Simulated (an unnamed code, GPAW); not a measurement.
# TiSeS (model structure): what the settings do to the optical spectrum, part 2 of 2

Settings are changed, step by step, from a base run on TiSeS (model structure). The structure is a model built here, which may or may not match a known phase. The cell is first relaxed with the unnamed code.

GPAW 26.7.0; DFT, PBE, plane-wave PAW (GPAW data sets), scalar-relativistic, RPA, optical limit.

So far. Step 6 (Fewer bands): The strongest peak hardly moves (3.903 to 3.905 eV). Step 7 (Carrier damping, 0.4 eV): The strongest peak, at 3.90 eV before, now lies at 1.40 eV (another peak of like height takes the lead).

## 9. Tetrahedron sum

Another way to do the sum over the zone.

df.py

```python
from gpaw.response.df import DielectricFunction

df = DielectricFunction('full.gpw', frequencies={'type': 'nonlinear', 'domega0': 0.03, 'omega2': 8},
                        ecut=50,
                        eta=0.1,
                        nbands=47,
                        truncation='2D',
                        integrationmode='tetrahedron integration',
                        rate=0.05,
                        txt='df.txt')
for direction in ['x']:
    df.get_polarizability(xc='RPA', direction=direction, filename=f'df_{direction}.csv')
```

Launch:

```console
> OMP_NUM_THREADS=1 python df.py
```

This step gave:

- strongest absorbance peak: 1.335 eV
- peak absorbance: 12.79 %

The tetrahedron sum gives smoother curves; where it departs from the point sum, at least one of the two isn't converged on this mesh.

The absorbance of the free sheet has structure finer than the step of the table below, so its rows give means over 0.5 eV, whole bins alone (the curve runs from 0.305 to 17.2 eV). Peaks (eV: height): base run 1.42: 11.8, 3.89: 12.1, 5.51: 9.14, 7.67: 7.35, 10.17: 10.9, 16.96: 5.21; tetrahedron sum 1.35: 12.8, 4.42: 12.0, 7.73: 7.36, 10.17: 10.5.

The runs together. The absorbance of the free sheet by photon energy; means over each step:

```
photon energy (eV)  base run (%)  tetrahedron sum (%)
               1.0          6.30                 6.08
               1.5          8.59                 9.59
               2.0          4.19                 4.58
               2.5          5.08                 5.33
               3.0          5.70                 5.96
               3.5          8.00                 7.83
               4.0          11.2                 11.3
               4.5          11.3                 11.7
               5.0          9.53                 9.40
               5.5          8.13                 7.68
               6.0          5.80                 5.66
               6.5          4.20                 4.10
               7.0          3.68                 3.55
               7.5          5.93                 5.93
               8.0          6.11                 6.25
               8.5          7.10                 7.21
               9.0          9.01                 9.38
               9.5          8.85                 8.92
              10.0          9.70                 9.57
              10.5          9.44                 9.55
              11.0          7.68                 7.80
              11.5          6.63                 6.55
              12.0          6.37                 6.36
              12.5          6.90                 6.96
              13.0          6.08                 6.47
              13.5          6.03                 5.96
              14.0          6.52                 6.42
              14.5          5.76                 5.79
              15.0          5.43                 5.38
              15.5          4.49                 4.51
              16.0          3.84                 3.85
              16.5          4.38                 4.42
```

The strongest peak, at 3.90 eV before, now lies at 1.33 eV (another peak of like height takes the lead).

## 10. Coarser mesh, 18×18×1

The spectrum is a sum over the zone, so the mesh is the first thing to converge.

This step: DFT, PBE, plane-wave PAW (GPAW data sets), scalar-relativistic, bands at fixed density (GPAW 26.7.0).

nscf.py

```python
from ase.dft.bandgap import bandgap
from gpaw import GPAW, FermiDirac

calc = GPAW('gs.gpw').fixed_density(kpts={'size': (18, 18, 1), 'gamma': True}, nbands=53, convergence={'bands': 47},
                                    occupations=FermiDirac(0.05), txt='nscf.txt')
print('gap (eV)', bandgap(calc, output=None)[0])
print('direct gap (eV)', bandgap(calc, direct=True, output=None)[0])
print('top band over the Fermi level (eV)', min(calc.get_eigenvalues(kpt=k)[46] for k in range(len(calc.get_ibz_k_points()))) - calc.get_fermi_level())
calc.write('full.gpw', mode='all')
```

Launch:

```console
> OMP_NUM_THREADS=1 python nscf.py
```

## 11. Dielectric function on the coarser mesh, 18×18×1

A change of the response mesh tests the sum over the zone.

This step: DFT, PBE, plane-wave PAW (GPAW data sets), scalar-relativistic, RPA, optical limit (GPAW 26.7.0).

Changes to df.py since step 9:

```diff
@@ -7,3 +7,2 @@
                         truncation='2D',
-                        integrationmode='tetrahedron integration',
                         rate=0.05,
```

Launch:

```console
> OMP_NUM_THREADS=1 python df.py
```

Read-outs, printed or worked out from the files:

| Quantity | Value |
| --- | --- |
| strongest absorbance peak | 4.365 eV |
| peak absorbance | 12.14 % |

The absorbance of the free sheet has structure finer than the step of the table below, so its rows give means over 0.5 eV, whole bins alone (the curve runs from 0.305 to 17.2 eV). Peaks (eV: height): base run 1.42: 11.8, 3.89: 12.1, 5.51: 9.14, 7.67: 7.35, 10.17: 10.9, 16.96: 5.21; dielectric function on the coarser mesh, 18×18×1 1.25: 11.9, 1.56: 10.1, 3.98: 11.9, 4.38: 12.1, 8.77: 9.72, 9.22: 9.78, 10.17: 10.6.

The runs together. Table of absorbance of the free sheet by photon energy; means over each step:

```
photon energy (eV)  base run (%)  dielectric function on the coarser mesh, 18×18×1 (%)
               1.0          6.30                                                  6.48
               1.5          8.59                                                  8.73
               2.0          4.19                                                  3.83
               2.5          5.08                                                  5.03
               3.0          5.70                                                  5.70
               3.5          8.00                                                  8.00
               4.0          11.2                                                  11.2
               4.5          11.3                                                  11.3
               5.0          9.53                                                  9.57
               5.5          8.13                                                  8.12
               6.0          5.80                                                  5.83
               6.5          4.20                                                  4.20
               7.0          3.68                                                  3.66
               7.5          5.93                                                  6.02
               8.0          6.11                                                  6.02
               8.5          7.10                                                  7.07
               9.0          9.01                                                  9.04
               9.5          8.85                                                  8.86
              10.0          9.70                                                  9.72
              10.5          9.44                                                  9.38
              11.0          7.68                                                  7.68
              11.5          6.63                                                  6.71
              12.0          6.37                                                  6.39
              12.5          6.90                                                  6.82
              13.0          6.08                                                  6.24
              13.5          6.03                                                  5.92
              14.0          6.52                                                  6.60
              14.5          5.76                                                  5.70
              15.0          5.43                                                  5.47
              15.5          4.49                                                  4.50
              16.0          3.84                                                  3.85
              16.5          4.38                                                  4.33
```

The strongest peak goes from 3.90 to 4.36 eV.

## 12. The ladder

Missteps, static runs and runs along another axis are left out of this table.

The runs compared:

```
no.                                               run  strongest absorbance peak (eV)
  1                          dielectric function, RPA                           3.903
  2                                       fewer bands                           3.905
  3                           carrier damping, 0.4 eV                           1.398
  4                                   tetrahedron sum                           1.335
  5  dielectric function on the coarser mesh, 18×18×1                           4.365
```

## 13. Summary of results

* strongest absorbance peak: 3.90 eV
* peak absorbance: 12.2 %

In words: In the base run the highest peak of the absorbance, the carriers’ rise at the lowest energies apart, is 12.2 % of normally incident light, at 3.90 eV (E ∥ x, up to 17 eV). The carriers' damping of 0.05 eV is typed, not computed; it shapes the response at the lowest energies. The run has no spin polarisation; magnetic order or correlation, untested here, could change the spectrum. The sum runs over mesh points, so small or evenly spaced maxima can still be ripples of the mesh. The curves end at 17 eV, about where the summed bands run out. GPAW gives the polarisability directly, with the Coulomb interaction cut off across the sheet. In this version of GPAW the matrix elements of the optical limit are incomplete, which can lower ε − 1 by up to a tenth where first-row anions or d states rule, and shift it by more in d metals. GPAW's carrier term has the form −ωp²/(ω + i·rate)², which damps like twice the rate and fails at low energy, so the curves leave the lowest energies out.

[Machine, clock and banner lines and Python warnings are left out of the logs.]

[Logs are printed without paths, hosts, clocks, repeated set-up lines and the standing remarks that a program may print on its own settings, such as how far it seeks lower states.]

[Hosts, paths, dates, database ids (printed as entryN), source tags and the programs' standing remarks are cut or masked in the printed files.]
